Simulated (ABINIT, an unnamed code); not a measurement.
# LiF (P6_3mc): one GW calculation in two programs, part 2 of 2

Aim: repeat a many-body step on LiF (P6_3mc) in a second program.

ABINIT 10.8.3.22 (patched build) and the unnamed code; LDA and many-body steps on it, plane waves. Known limits of the many-body steps: not at the basis limit; coarse k mesh.

So far. Step 3 (Screening, 3×3×2 mesh, 35 bands, screening to 114.3 eV): Local fields lower ε∞ by 4 %. On a Γ-centred mesh this coarse the value itself is usually too large, while a short band sum pulls it down. Step 4 (ABINIT, norm-conserving, Godby-Needs plasmon pole): The gap on the mesh goes from 7.63 eV to 12.23 eV, a correction of +4.60 eV.

**6. ABINIT, norm-conserving, contour deformation**

This step: G0W0 on LDA, plane waves, norm-conserving pseudopotentials.

Contents of run.abi:

```
acell 3*1.0 Angstrom
rprim 
  3.060939817494 -0.000000000024 0.000000000000
  -1.530469908727 2.650851641417 0.000000000000
  0.000000000000 0.000000000000 4.807324570000
ntypat 2
znucl 3 9
natom 4
typat 1 1 2 2
xred 
  0.333333333333 0.666666666667 0.381154260000
  0.666666666667 0.333333333333 0.881154260000
  0.333333333333 0.666666666667 0.993843740000
  0.666666666667 0.333333333333 0.493843740000
pp_dirpath "pseudos"
pseudos "Li.upf, F.upf"
ecut 36
ngkpt 3 3 2
nshiftk 1
shiftk 0 0 0
kptopt 1
chksymbreak 0
istwfk *1
occopt 1
irdwfk 1
optdriver 4
nband 35
gwcalctyp 2
ecutsigx 36
symsigma 1
nkptgw 1
kptgw 
  0.0000000000 0.0000000000 0.0000000000
bdgw 
  8 12
ecuteps 4.2
irdscr 1
indata_prefix "in"
outdata_prefix "out"
tmpdata_prefix "tmp"
```

The run is started by

```console
$ abinit run.abi > log
```

Numbers of over 12 decimals in the logs are rounded to 6 here.

Log:

```text
.Version 10.8.3.22 of ABINIT. v10.8.2 released Aug 2026.

 Symmetries : space group P6_3 m c (#186); Bravais hP (primitive hexag.)
[... echo of the input left out ...]
== DATASET  1 ==================================================================
-   mpi_nproc: 1, omp_nthreads: -1 (-1 if OMP is not activated)

--- !DatasetInfo
iteration_state: {dtset: 1, }
dimensions: {natom: 4, nkpt: 6, mband: 35, nsppol: 1, nspinor: 1, nspden: 1, mpw: 2730, }
cutoff_energies: {ecut:  36.0, pawecutdg:  -1.0, }
electrons: {nelect:   2.00000000E+01, charge:   0.00000000E+00, occopt:   1.00000000E+00, tsmear:   1.00000000E-02, }

 SIGMA: Calculation of the GW corrections

 Based on a program developped by R.W. Godby, V. Olevano, G. Onida, and L. Reining.
 Incorporated in ABINIT by V. Olevano, G.-M. Rignanese, and M. Torrent.
.Using double precision arithmetic ; gwpc =  8

[... cell and pseudopotentials left out ...]
--------------------------------------------------------------------------------

 ==== K-mesh for the wavefunctions ====
 Number of points in the irreducible wedge :     6
[... list of points left out ...]
 Together with 12 symmetry operations and time-reversal symmetry
 yields    18 points in the full Brillouin Zone.

 ==== Q-mesh for screening function ====
 Number of points in the irreducible wedge :     6
[... list of points left out ...]
 Together with 12 symmetry operations and time-reversal symmetry
 yields    18 points in the full Brillouin Zone.

 vcoul_init : cutoff-mode = AUXILIARY_FUNCTION
 q-points for optical limit:   1
     1)      0.000010    0.000020    0.000030
 setmesh: FFT mesh size selected  =    27x   27x   50
          total number of points  =        36450

 Number of electrons calculated from density =   20.0000; Expected =   20.0000
[...]
number of symmetry operations                      12
 number of k-points in BZ                           18
 number of q-points in BZ                           18
 number of frequencies for dSigma/dE                 9
 frequency step for dSigma/dE [eV]                0.25
 number of omega for Sigma on real axis              0
 max omega for Sigma on real axis  [eV]           0.00
 zcut for avoiding poles [eV]                     0.10

 EPSILON^-1 parameters (SCR file):
 dimension of the eps^-1 matrix on file            111
 dimension of the eps^-1 matrix used               111
 number of plane-waves for wavefunctions          2719
 number of bands                                    35
 number of q-points in IBZ                           6
 number of frequencies                              24
 number of real frequencies                         16
 number of imag frequencies                          8

 matrix elements of self-energy operator (all in [eV])

 Perturbative Calculation

--- !SelfEnergy_ee
iteration_state: {dtset: 1, }
kpoint     : [   0.000,    0.000,    0.000, ]
spin       : 1
KS_gap     :    7.629
QP_gap     :   12.209
Delta_QP_KS:    4.581
data: !SigmaeeData |
     Band     E0 <VxcDFT>   SigX SigC(E0)      Z dSigC/dE  Sig(E)    E-E0       E
        8  -2.904 -22.386 -30.091   4.762   0.816  -0.226 -24.786  -2.400  -5.304
        8   0.000   0.000   0.000  -0.000   0.000   0.000  -0.000  -0.000  -0.000
        9  -2.904 -22.386 -30.091   4.762   0.816  -0.226 -24.786  -2.400  -5.304
[...]
12   9.090 -12.247  -6.707  -2.266   0.877  -0.140  -9.375   2.872  11.962
       12   0.000   0.000   0.000  -0.002   0.000   0.000  -0.002  -0.002  -0.002

== END DATASET(S) ==============================================================
================================================================================

 -outvars: echo values of variables after computation  --------
           etotal      0.0000000000E+00
            nband          35
             nkpt           6
          spgroup         186
 [... the other variables as echoed above ...]

 Calculation completed.
```

This step gave:

```yaml
g0w0_gap_on_the_points_computed: 12.21 eV
starting_gap_on_the_mesh: 7.629 eV
k_of_the_valence_top: 0, 0, 0
k_of_the_conduction_bottom: 0, 0, 0
z_at_the_valence_top: 0.815
z_at_the_conduction_bottom: 0.896
least_direct_g0w0_gap_on_the_computed_points: 12.21 eV
```

Against G0W0 in ABINIT (3×3×2 mesh, 35 bands, screening to 114.3 eV, Godby-Needs plasmon pole), the gap moves by −0.015 eV.

**7. The unnamed code, norm-conserving, Godby-Needs plasmon pole**

This step: unnamed code; G0W0 on LDA, plane waves, norm-conserving pseudopotentials.

G0W0 replaces the xc potential by the self-energy, built once from these orbitals. Only a window of levels is corrected, while the sums run over the empty bands that the input names.

Contents of input.yaml:

```yaml
crystal:
  lattice:
    - [3.0609398175, 0.0, 0.0]
    - [-1.5304699087, 2.6508516414, 0.0]
    - [0.0, 0.0, 4.80732457]
  atoms:
    - { symbol: Li, position: [0.3333333333, 0.6666666667, 0.38115426] }
    - { symbol: Li, position: [0.6666666667, 0.3333333333, 0.88115426] }
    - { symbol: F, position: [0.3333333333, 0.6666666667, 0.99384374] }
    - { symbol: F, position: [0.6666666667, 0.3333333333, 0.49384374] }
kpoints:
  mp_grid: { grid: [3, 3, 2] }
hamiltonian:
  xc: lda
  pseudopotentials: { kind: nc, accuracy: standard }
scf:
  occupations: { method: fixed }
gw:
  n_empty_bands: 25
  ecut_chi: 114.29
  qp_bands: [v2, c2]
  qp_kpoints: [[0.0, 0.0, 0.0]]
  screening: { model: godby_needs }
  pair_densities: pseudo
  plasmon_pole_fit_frequency: 26.5889
basis:
  ecutwfc: 979.61
```

The run is started by

```console
$ dft run input.yaml --threads 1 --pin off --max-ram 1382MiB --backend cpu --events-out ev --progress --plain --runs-dir out
```

Log:

```text
Warning: basis.ecutwfc = 979.61 eV is below the records' recommended 1142.878222 eV, and the density's cutoff is lower with it unless basis.ecutrho_ratio is high enough to keep the records' density cutoff: compare with a run at a higher cutoff
Engine: dft, x86_64-unknown-linux-gnu
Pseudopotentials: kind: nc
Pseudopotential: Li, nc, valence charge 3, recommended cutoff 1006.821291 eV (normal), Li.nc.paw (PseudoDojo's, or run here from an input of PseudoDojo's; its table is named by hamiltonian.pseudopotentials.accuracy)
Pseudopotential: F, nc, valence charge 7, recommended cutoff 1142.878222 eV (normal), F.nc.paw (PseudoDojo's, or run here from an input of PseudoDojo's; its table is named by hamiltonian.pseudopotentials.accuracy)
Functional definition: SPW92
  exchange = slater_x
  correlation = pw_c
Crystal: 4 atoms, lattice volume = 39.007 Å³
Basis set: ecut = 979.61 eV, 2719 PW (Γ)
Bands: 14, of which v1, the nominal top of the filled ones, is band 10 counted from 1 (9 counted from 0)
Symmetry: 12 space group operations
Space group: P63mc (ITA 186), of the structure as read, at distance tolerance 3.4e-5 Å
k-points: 6 of 18
Non-local potential: Li, projectors of the file, l = 0: 2, l = 1: 2
Non-local potential: F, projectors of the file, l = 0: 2, l = 1: 2, l = 2: 1
Initial density: superposition of atomic densities (chi_scale 0.1, normalization cell, long waves kept (reshape's long-wave potential 0.00 eV rms))
Initial wavefunctions: pseudopotential atomic-orbital guess
Functional: x = slater, c = lda
SCF iter   1: F=—  HF=-1732.660699 eV  |F-HF|=—  |Δ(HF+E_count)|=         —  Δρ=6.89e-2  dr2=9.66e-1  ethr=3.10e-3  ⟨swp⟩=4.2  Hψ=393  notcnv=0  defer=12
preconditioner: auto → none  [insulator: Δε(μ)=7.454 eV  Ē_g=18.316 eV  n_scr=8 (ndim 8)  ℏωp=23.8 eV  f_vac=0.000  ε∞_Penn≈2.7]
SCF iter   2: F=—  HF=-1732.211867 eV  |F-HF|=—  |Δ(HF+E_count)|=   4.49e-1  Δρ=2.71e-2  dr2=1.88e-1  ethr=3.10e-3  ⟨swp⟩=2.0  Hψ=163  notcnv=0  defer=12
SCF iter   3: F=—  HF=-1732.130816 eV  |F-HF|=—  |Δ(HF+E_count)|=   8.11e-2  Δρ=9.27e-3  dr2=1.65e-2  ethr=9.42e-4  ⟨swp⟩=2.0  Hψ=156  notcnv=0  defer=12
SCF iter   4: F=—  HF=-1732.125975 eV  |F-HF|=—  |Δ(HF+E_count)|=   4.84e-3  Δρ=2.52e-3  dr2=5.67e-4  ethr=8.25e-5  ⟨swp⟩=2.0  Hψ=138  notcnv=0  defer=12
SCF iter   5: F=—  HF=-1732.125966 eV  |F-HF|=—  |Δ(HF+E_count)|=   9.01e-6  Δρ=2.46e-4  dr2=1.21e-5  ethr=2.83e-6  ⟨swp⟩=2.5  Hψ=150  notcnv=0  defer=12
SCF iter   6: F=—  HF=-1732.125963 eV  |F-HF|=—  |Δ(HF+E_count)|=   3.27e-6  Δρ=2.64e-5  dr2=1.18e-7  ethr=6.06e-8  ⟨swp⟩=2.5  Hψ=126  notcnv=0  defer=3
SCF iter   7: F=-1732.125963 eV  HF=-1732.125963 eV  |F-HF|=9.42e-10  |Δ(HF+E_count)|=   2.63e-8  Δρ=3.32e-6  dr2=1.63e-9  ethr=5.00e-10  ⟨swp⟩=4.3  Hψ=305  notcnv=0
SCF 1 converged in 7 iterations: F = -1732.125963 eV  dr2 = 1.63e-9
NSCF: frozen V_eff on 6 k-points
G₀W₀ screening: q 1/6
[... further progress lines ...]
NSCF: frozen V_eff on 1 k-points
NSCF: frozen V_eff on 1 k-points
SCF converged after 7 iterations
Free energy (F): -1732.125963 eV
Harris-Foulkes:  -1732.125963 eV  (|F-HF|=9.42e-10)
Internal energy: -1732.125963 eV  (E = F + TS)
E sigma→0 (E₀):  -1732.125963 eV
Fermi energy:    -1.184689 eV
--- Per-component energies (eV) ---
  E_band       = -267.028087
  E_kinetic    = 1164.356287
  E_local      = -1635.226361  (includes V_loc(G=0)·N_el)
  E_nonlocal   = -393.918597
  E_hartree    = 524.942360
  E_xc         = -384.005907
  E_vxc        = -452.125248  (∫ρ·V_xc dr)
  E_ewald      = -1008.273745
  E_smearing   = -0.000000  (= −TS)
  E_closure    = 0.000000  (closes the sum)
  Σ components = -1732.125963   (vs F -1732.125963, Δ=0.00e0)
--- Band table (eV; the first three rows and the last of 6) ---
  k-point 0: bands = [... 6 lower, -1.6688, -1.3366, -1.3366, -1.1847, 6.4418, 10.6545, 13.9520, 17.1325]
  k-point 1: bands = [... 6 lower, -1.5034, -1.5034, -1.5034, -1.5034, 8.1251, 8.1251, 16.2257, 16.2257]
  k-point 2: bands = [... 6 lower, -2.1696, -2.1037, -1.5148, -1.5102, 8.5458, 11.4157, 12.9816, 15.0583]
  k-point 5: bands = [... 6 lower, -2.5528, -2.5528, -1.5752, -1.5752, 11.0689, 11.0689, 12.0722, 12.0722]
--- G₀W₀: ω_p = 26.5889 eV, 18 q-points, 25 empty bands' worth ---
  eigenvalues of the whole cell's RPA ε∞ on this k-mesh (on a slab, of 1 + 4πα/V) = 1.8575, 1.8575, 1.8599; static W/v taken at q = 0 is 0.538149
  GN-PPA: 36810/208627 pairs with Re ω̃² < 0 across q-mesh
  bands read: the sum over 35 bands ends inside a degenerate multiplet in 4 slots, whose members it reads at an even weight; the widest, k=1: bands 33 to 36 (counted from 1) at 3/4 each
    ik  band        ε_KS         Σx   Σc(E_QP)       V_xc       Z   E_QP_lin       E_QP  E_QP is
     0     9     -1.3366   -30.5159     5.5104   -22.3847  0.8234    -4.0007    -3.9574  root
     0    10     -1.1847   -30.5953     5.4800   -22.5285  0.8240    -3.8128    -3.7714  root
     0    11      6.4418    -4.9215    -2.7793    -9.8484  0.8967     8.6058     8.5893  root
     0    12     10.6545    -6.7121    -2.7748   -12.2478  0.8816    13.4468    13.4154  root
```

It took 3.3 s on 1 thread; peak memory 0.28 GiB.

This step gave:

| Property | Result |
| --- | --- |
| G0W0 gap on the points computed | 12.36 eV |
| starting gap on the mesh | 7.626 eV |
| Z at the valence top | 0.8240 |
| Z at the conduction bottom | 0.8967 |
| k of the valence top | 0, 0, 0 |
| k of the conduction bottom | 0, 0, 0 |
| gap by the linearised equation | 12.42 eV |

Against G0W0 in ABINIT (3×3×2 mesh, 35 bands, screening to 114.3 eV, Godby-Needs plasmon pole), the gap moves by +0.136 eV.

**8. The unnamed code, PAW, contour deformation**

This step: G0W0 on LDA, plane waves, PAW.

Changes to input.yaml since step 7:

```diff
@@ -14,3 +14,2 @@
   xc: lda
-  pseudopotentials: { kind: nc, accuracy: standard }
 scf:
@@ -22,6 +21,2 @@
   qp_kpoints: [[0.0, 0.0, 0.0]]
-  screening: { model: godby_needs }
-  pair_densities: pseudo
-  plasmon_pole_fit_frequency: 26.5889
-basis:
-  ecutwfc: 979.61
+  screening: { model: contour_deformation }
```

Log:

```text
[...]
Crystal: 4 atoms, lattice volume = 39.007 Å³
Basis set: ecut = 420 eV, 761 PW (Γ)
Bands: 14, of which v1, the nominal top of the filled ones, is band 10 counted from 1 (9 counted from 0)
Symmetry: 12 space group operations
[...]
k-points: 6 of 18
[...]
SCF iter   1: F=—  HF=-1997.225497 eV  |F-HF|=—  |Δ(HF+E_count)|=         —  Δρ=1.95e-2  dr2=1.05e-1  ethr=1.77e-3  ⟨swp⟩=4.0  Hψ=348  notcnv=0  defer=7
[...]
SCF iter   6: F=-1997.184622 eV  HF=-1997.184622 eV  |F-HF|=9.46e-11  |Δ(HF+E_count)|=   2.19e-8  Δρ=1.45e-6  dr2=2.27e-10  ethr=4.23e-10  ⟨swp⟩=2.7  Hψ=339  notcnv=0
SCF 1 converged in 6 iterations: F = -1997.184622 eV  dr2 = 2.27e-10
[...]
NSCF: frozen V_eff on 6 k-points
G₀W₀ screening: q 1/6
[... further progress lines ...]
[...]
SCF converged after 6 iterations
Free energy (F): -1997.184622 eV
[...]
Internal energy: -1997.184622 eV  (E = F + TS)
E sigma→0 (E₀):  -1997.184622 eV
Fermi energy:    -1.112067 eV
[...]
--- Band table (eV; the first three rows and the last of 6) ---
  k-point 0: bands = [... 6 lower, -1.5986, -1.2643, -1.2643, -1.1121, 6.4895, 10.7077, 14.0007, 17.1645]
  k-point 1: bands = [... 6 lower, -1.4314, -1.4314, -1.4314, -1.4314, 8.1773, 8.1773, 16.2658, 16.2658]
  k-point 2: bands = [... 6 lower, -2.1033, -2.0348, -1.4434, -1.4395, 8.5973, 11.4648, 13.0223, 15.1065]
  k-point 5: bands = [... 6 lower, -2.4896, -2.4896, -1.5052, -1.5052, 11.1179, 11.1179, 12.1151, 12.1151]
--- G₀W₀: contour deformation, 5 samples at zero and on the imaginary axis and 1 off it, 18 q-points, 25 empty bands' worth ---
[...]
0     9     -1.2643   -31.7421     5.5992   -23.9010  0.8077    -3.5556    -3.5062  root
     0    10     -1.1121   -31.8414     5.5644   -24.0678  0.8086    -3.3685    -3.3213  root
     0    11      6.4895    -5.5978    -2.7964   -10.5617  0.8898     8.6832     8.6570  root
     0    12     10.7077    -7.3732    -2.8384   -13.0201  0.8701    13.5746    13.5162  root
```

It took 1.7 s on 1 thread; peak memory 0.29 GiB.

Numbers from this step:

| Item | Value |
| --- | --- |
| G0W0 gap on the points computed | 11.98 eV |
| starting gap on the mesh | 7.602 eV |
| Z at the valence top | 0.8086 |
| Z at the conduction bottom | 0.8898 |
| k of the valence top | 0, 0, 0 |
| k of the conduction bottom | 0, 0, 0 |
| gap by the linearised equation | 12.05 eV |

Against G0W0 in ABINIT (3×3×2 mesh, 35 bands, screening to 114.3 eV, contour deformation), the gap moves by −0.232 eV.

**9. The unnamed code, norm-conserving, contour deformation**

This step: G0W0 on LDA, plane waves, norm-conserving pseudopotentials.

Changes to input.yaml since step 8:

```diff
@@ -14,2 +14,3 @@
   xc: lda
+  pseudopotentials: { kind: nc, accuracy: standard }
 scf:
@@ -22 +23,4 @@
   screening: { model: contour_deformation }
+  pair_densities: pseudo
+basis:
+  ecutwfc: 979.61
```

Log:

```text
[...]
Crystal: 4 atoms, lattice volume = 39.007 Å³
Basis set: ecut = 979.61 eV, 2719 PW (Γ)
Bands: 14, of which v1, the nominal top of the filled ones, is band 10 counted from 1 (9 counted from 0)
Symmetry: 12 space group operations
[...]
k-points: 6 of 18
[...]
k-point 5: bands = [... 6 lower, -2.5528, -2.5528, -1.5752, -1.5752, 11.0689, 11.0689, 12.0722, 12.0722]
[...]
0     9     -1.3366   -30.5159     5.5634   -22.3847  0.8111    -3.9704    -3.9044  root
     0    10     -1.1847   -30.5953     5.5299   -22.5285  0.8120    -3.7849    -3.7216  root
     0    11      6.4418    -4.9215    -2.7921    -9.8484  0.8901     8.6016     8.5765  root
     0    12     10.6545    -6.7121    -2.8286   -12.2478  0.8717    13.4149    13.3615  root
[key lines of the parts left out:]
SCF converged after 7 iterations
Free energy (F): -1732.125963 eV
Fermi energy:    -1.184689 eV
```

The job ended after 3.2 s (1 thread; peak memory 0.28 GiB).

This step gave:

```
G0W0 gap on the points computed : 12.30 eV
starting gap on the mesh        : 7.626 eV
k of the valence top            : 0, 0, 0
k of the conduction bottom      : 0, 0, 0
gap by the linearised equation  : 12.39 eV
```

Against G0W0 in ABINIT (3×3×2 mesh, 35 bands, screening to 114.3 eV, contour deformation), the gap moves by +0.088 eV.

**10. Side by side**

Times are wall times on the hardware named with each run, good to a factor of about two. A run's time includes the screening step that it read.

```tsv
run	mesh	bands	screening cutoff (eV)	DFT gap (eV)	gap on the mesh (eV)	direct (eV)	ε∞ used	time
ABINIT, norm-conserving, Godby-Needs plasmon pole	3×3×2	35	114.3	7.629	12.225	12.225	1.86	-
ABINIT, norm-conserving, contour deformation	3×3×2	35	114.3	7.629	12.210	12.210	1.86	-
unnamed code, norm-conserving, Godby-Needs plasmon pole	3×3×2	35	114.29	7.626	12.361	-	1.86	3.3 s
unnamed code, PAW, contour deformation	3×3×2	35	114.29	7.602	11.978	-	1.86	1.7 s
unnamed code, norm-conserving, contour deformation	3×3×2	35	114.29	7.626	12.298	-	1.86	3.2 s
```

**11. What came out**

```json
{"ABINIT, norm-conserving, Godby-Needs plasmon pole": "12.225 eV", "ABINIT, norm-conserving, contour deformation": "12.210 eV", "unnamed code, norm-conserving, Godby-Needs plasmon pole": "12.361 eV", "unnamed code, PAW, contour deformation": "11.978 eV", "unnamed code, norm-conserving, contour deformation": "12.298 eV", "known limits": "not at the basis limit; coarse k mesh"}
```

unnamed code, norm-conserving, Godby-Needs plasmon pole lies +0.136 eV from ABINIT, norm-conserving, Godby-Needs plasmon pole; the starts differ by −0.002 eV and the shifts by +0.138 eV. The unnamed code solves the quasiparticle equation for its root while ABINIT linearises it; linearised, the unnamed code gives 12.419 eV, +0.194 eV from ABINIT. The unnamed code, PAW, contour deformation lies −0.232 eV from ABINIT, norm-conserving, contour deformation; the starts differ by −0.027 eV and the shifts by −0.205 eV. The unnamed code solves the quasiparticle equation for its root while ABINIT linearises it; linearised, the unnamed code gives 12.052 eV, −0.158 eV from ABINIT. The unnamed code, norm-conserving, contour deformation lies +0.088 eV from ABINIT, norm-conserving, contour deformation; the starts differ by −0.002 eV and the shifts by +0.090 eV. The unnamed code solves the quasiparticle equation for its root while ABINIT linearises it; linearised, the unnamed code gives 12.386 eV, +0.176 eV from ABINIT. Rows with PAW differ in potentials and in the treatment of core-valence exchange; only pairs with norm-conserving files and the same frequency model test the programs themselves. The unnamed code builds its density on the GW mesh itself and its time holds the whole chain; ABINIT read a density from a denser mesh. Bands and cutoff are finite, so the gap is not at the basis limit. The miss can reach some tenths of an eV and take either sign; the mesh is an error of its own. In the G0W0 runs levels were corrected at 1 k point alone, so a gap called «on the mesh» is the least over those, and an edge elsewhere would be missed. The 3×3×2 mesh is coarse for this cell (its supercell is 9 Å along the shortest edge). The RPA ε∞ on it, from the LDA start, is 1.86; such meshes misread the long-range screening, most where the gap is narrow.

[Paths, hosts, dates, memory and timing lines, banners, echoed tables and standing remarks are left out of the program output.]

[Logs are printed without paths, hosts, clocks, repeated set-up lines and the standing remarks that a program may print on its own settings, such as how far it seeks lower states.]

[Runs of the session that timed out or met a known fault of the program may be left out.]

[Hosts, paths, dates, database ids (printed as entryN), source tags and the programs' standing remarks are cut or masked in the printed files.]

[G0W0 gaps are taken among the corrected bands and points alone; a level outside them can change the order at an edge.]

[Where the unnamed code stands beside ABINIT at settings called matched, ABINIT's density can come from a denser mesh and the files from another edition; pairs whose starting gaps differed by over 0.03 eV were left out, so agreement reads better than it is.]
